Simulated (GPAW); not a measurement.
# V K-edge XANES of VS2 (P-3m1), part 3 of 3

What does one-electron theory with a core hole give for the V K edge of VS2 (P-3m1)?

GPAW 26.7.0; X-ray absorption from dipole matrix elements to empty bands, plane-wave PAW LDA.

So far. Step 4 (Spectrum with XCH, V atom 1): Main maxima below 30 eV (height): 0.8 eV (0.39), 9.8 eV (2.28), 14.6 eV (1.11) and 21.8 eV (1.85). A K edge sees empty p states. The first eV above the zero hold little dipole weight, as the lowest empty bands are of d character; the main edge, of 4p character, rises through 0.6 near 6 eV above the zero. Step 4 (Spectrum with XCH, V atom 1): The total-energy difference is 5446.82 eV. The tabulated edge of the element is 5465 eV.

## 6. Spectrum with XCH, V atom 1

A smaller cell brings the holes closer; here they are 3.3 Å apart.

Changed against the first core-hole run: supercell atoms from 12 to 6; the field's mesh follows (3×3×3 to 5×3×5).

xas.py reads:

```python
import numpy as np
from ase import Atoms
from ase.parallel import parprint, paropen
from gpaw import GPAW, PW, FermiDirac, Mixer, MixerDif, setup_paths
from gpaw.test import gen
setup_paths.insert(0, '.')
gen('V', name='fch1s', xcname='LDA', corehole=(1, 0, 1), write_xml=True)
from gpaw.mpi import world
world.barrier()

atoms = Atoms('V2S4',
    cell=[[1.63483261, 2.83161315, 0],
     [-4.90449784, 2.83161315, 0],
     [3.26966523, 0, 5.93307177]],
    scaled_positions=[[0, 0, 0],
     [0.5, 0.5, 0],
     [0.38031167, 0.286355, 0.23937667],
     [0.88031167, 0.786355, 0.23937667],
     [0.11968834, 0.213645, 0.76062333],
     [0.61968833, 0.713645, 0.76062333]],
    magmoms=[2.0, -2.0, 0.0, 0.0, 0.0, 0.0],
    pbc=True)
atoms.calc = calc = GPAW(legacy_gpaw=True, mode=PW(430), xc='LDA', setups={0: 'fch1s'},
    kpts={'size': (5, 3, 5), 'gamma': True}, occupations=FermiDirac(0.1),
    charge=-1, mixer=MixerDif(0.05, 8, 50), maxiter=150,
    convergence={'density': 0.0001}, txt='scf.txt')
energy = atoms.get_potential_energy() + calc.get_reference_energy()
ef = calc.get_fermi_level()
out = dict(energy=energy, fermi=ef, forces=atoms.get_forces().tolist(), magmoms=atoms.get_magnetic_moments().tolist())
parprint(f'all-electron energy {energy:.4f} eV, Fermi level {ef:.4f} eV')
ev = np.array([[calc.get_eigenvalues(k, s) for k in range(len(calc.get_ibz_k_points()))] for s in range(calc.get_number_of_spins())])
out['homo'], out['lumo'], out['counts'] = ev[ev < ef].max(), ev[ev > ef].min(), sorted(set((ev < ef).sum((0, 2)).tolist()))
out['filled'] = (ev[:, 0] < ef).sum(1).tolist()

from ase.units import Ha
from gpaw.xas import dipole_matrix_elements
nb = int(calc.get_number_of_electrons() / 2) + 78
top, nb = nb, nb + 8 + nb // 12
nscf = calc.fixed_density(kpts={'size': (5, 4, 5), 'gamma': True}, nbands=nb,
    convergence={'bands': top, 'eigenstates': 1e-5}, maxiter=60, txt='nscf.txt')
cell = atoms.cell.array
ops = [cell.T @ U.T @ np.linalg.inv(cell.T) for U in nscf.wfs.kd.symmetry.op_scc]
E = np.arange(-6, 34, 0.1)
fwhm = np.interp(E, [4, 25], [1.01, 3.5])
Y, X, zero, highest = 0, 0, 1e9, 1e9
for spin in range(nscf.get_number_of_spins()):
    wfs = nscf.wfs
    A = dipole_matrix_elements(wfs.setups[0])
    eps = np.zeros((wfs.kd.nibzkpts, nb))
    d = np.zeros((3, A.shape[1], wfs.kd.nibzkpts, nb), complex)
    for kpt in wfs.kpt_u:
        if kpt.s == spin and 0 in kpt.P_ani:
            eps[kpt.k] = kpt.eps_n * Ha
            d[:, :, kpt.k] = (kpt.weight * wfs.nspins / 2) ** 0.5 * np.inner(A, kpt.P_ani[0])
    world.sum(eps)
    world.sum(d)
    T = np.einsum('amkn,bmkn->abkn', d, d.conj()).real
    T = sum(np.einsum('ai,ijkn,bj->abkn', R, T, R) for R in ops) / len(ops)
    empty = eps > ef
    zero, highest = min(zero, eps[empty].min()), min(highest, eps[:, top - 1].min())
    lines = [(eps, T, empty)] if spin == 0 else lines + [(eps, T, empty)]
for eps, T, empty in lines:
    f = np.einsum('aakn->akn', T).reshape(3, -1)
    x = eps.ravel() - zero
    w = np.interp(x, E, fwhm) / 2.35482
    g = np.exp(-0.5 * ((E[:, None] - x) / w) ** 2) / (w * (2 * np.pi) ** 0.5)
    Y = Y + (f * empty.ravel()) @ g.T
    X = X + (f * ~empty.ravel()) @ g.T
out.update(E=E.round(2).tolist(), xas=Y.tolist(), xes=X.tolist(), zero=zero, valid=highest - zero, nk=len(eps), nb=nb)
for i in range(0, len(E), 10):
    parprint(f'{E[i]:7.2f}', *(f'{v:10.3e}' for v in Y[:, i]))
import json
with paropen('out.json', 'w') as f:
    json.dump(out, f)
```

Run with:

```
$ OMP_NUM_THREADS=1 mpirun -n 4 gpaw python xas.py
```

Numbers of over 12 decimals in the logs are rounded to 6 here.

The program printed:

```text
Input parameters:
  charge: -1
  convergence: {density: 0.0001}
  kpts: {gamma: True,
         size: (5, 3, 5)}
  maxiter: 150
  mixer: {backend: pulay,
          beta: 0.05,
          method: difference,
          nmaxold: 8,
          weight: 50}
  mode: {ecut: 430.0,
         name: pw}
  occupations: {fixmagmom: False,
                name: fermi-dirac,
                width: 0.1}
  setups: {0: fch1s}

[...]
3s:      -3.276604    -3.276952
3p:      -2.317330    -2.318136
3d:      -0.719610    -0.720213
*f:                   -0.024991
-------------------------------
all-electron energy -89429.7937 eV, Fermi level 5.5992 eV
  -6.00  5.261e-51  5.609e-51  3.185e-52
  -5.00  5.660e-38  6.156e-38  3.404e-39
  -4.00  2.736e-27  3.046e-27  1.627e-28
  -3.00  6.051e-19  6.927e-19  3.521e-20
[...]
32.00  9.623e-07  9.798e-07  9.356e-07
  33.00  9.959e-07  1.033e-06  8.442e-07
[key lines of the parts left out:]
Converged after 36 iterations.
Dipole moment: (0.000000, 0.000000, 0.000000) |e|*Ang
Free energy:    -79.682697
Fermi level: 5.59918
```

It took 2.6 min on 4 MPI ranks of Intel Xeon Platinum 8559C (Emerald Rapids), shared host; peak memory 0.5 GiB; 10 min of CPU time.

These settings depart from the first run's and aren't meant as converged.

The scaled spectrum changes by 2 % r.m.s. The highest intensity below 24 eV goes from 9.8 eV (2.28) to 9.9 eV (2.35).

```csv
E (eV),first run,this run
-2.0,0.00,0.00
-0.5,0.03,0.05
1.0,0.37,0.34
2.5,0.11,0.10
4.0,0.01,0.01
5.5,0.21,0.22
7.0,1.25,1.23
8.5,1.95,1.89
10.0,2.27,2.35
11.5,1.44,1.45
13.0,0.98,0.93
14.5,1.10,1.10
16.0,0.98,1.02
17.5,1.10,1.12
19.0,1.34,1.32
20.5,1.68,1.68
22.0,1.84,1.87
23.5,1.66,1.65
25.0,1.44,1.39
26.5,1.36,1.38
28.0,1.43,1.45
29.5,1.48,1.46
31.0,1.50,1.46
```

## 7. Results

```
absorber and edge                                    : V K, atom 1 of the ground-state input (counted from 1)
surroundings                                         : 6 S at 2.36 Å (octahedral, site symmetry -3m)
highest intensity below 24 eV                        : 9.8 eV above the zero, height 2.28
photon energy of the zero (spin-polarised hole, raw) : 5446.8 eV (LDA puts this hole about 14 eV below PBE, itself good to a few eV)
```

In words: The V K edge of atom 1, with 6 S at 2.36 Å (octahedral, site symmetry -3m), has its highest intensity of the first 24 eV at 9.8 eV above the zero, near 5457 eV in photon energy (LDA puts this hole about 14 eV below PBE, itself good to a few eV), 2.3 times the mean level of the first 20 eV (Gaussian full width 1.01 eV up to 4 eV, rising linearly to 3.5 eV at 25 eV). A cell with holes 3.3 Å apart changes the curve by 2 % r.m.s. (2 % after the best shift). At the V K edge of atom 1 polarisation matters most near 9.9 eV, where the curves differ by 0.9 on this scale. The strongest dipole feature below the main edge lies at 0.8 eV (height 0.39); the site has an inversion centre, so it comes from p states mixed with the neighbours' empty states, not from local p–d mixing. The hole lies in one spin channel, while the script sums the empty states of both and takes the lower zero; where the two channels are split, this blurs and shifts the curve. The unit cell's mesh shows no gap over 0.35 eV. That is right for a metallic compound; for a small-gap or correlated insulator it would be the fault of the functional or of the assumed magnetic order, and the hole would be screened too well. Quadrupole 1s→3d transitions, which feed the pre-edge, are not in the dipole spectrum. The starting moments shrank to 0.00 μB or less, so this is hardly a magnetic state. The mesh is coarse (0.31 Å⁻¹ between points), so small maxima may be mesh ripples. Lifetime broadening is put in by hand, and intensities beyond about 20 eV depend on it and on the partial waves. The structure is a computed Materials Project entry and may be a hypothetical form.

[Banner, clock and machine lines of the logs are left out without a mark of their own.]

[Logs are printed without paths, hosts, clocks, repeated set-up lines and the standing remarks that a program may print on its own settings, such as how far it seeks lower states.]

[Hosts, paths, dates, database ids (printed as entryN), source tags and the programs' standing remarks are cut or masked in the printed files.]

[Lists of maxima count a maximum above −3 eV only where it reaches 4 % of the highest in the window and stands out from its surroundings by 2 % of it (1.5 % where it reaches 55 %); shoulders and weaker maxima are passed over, and of the rest the first, up to two pre-edge ones and the few strongest are named.]
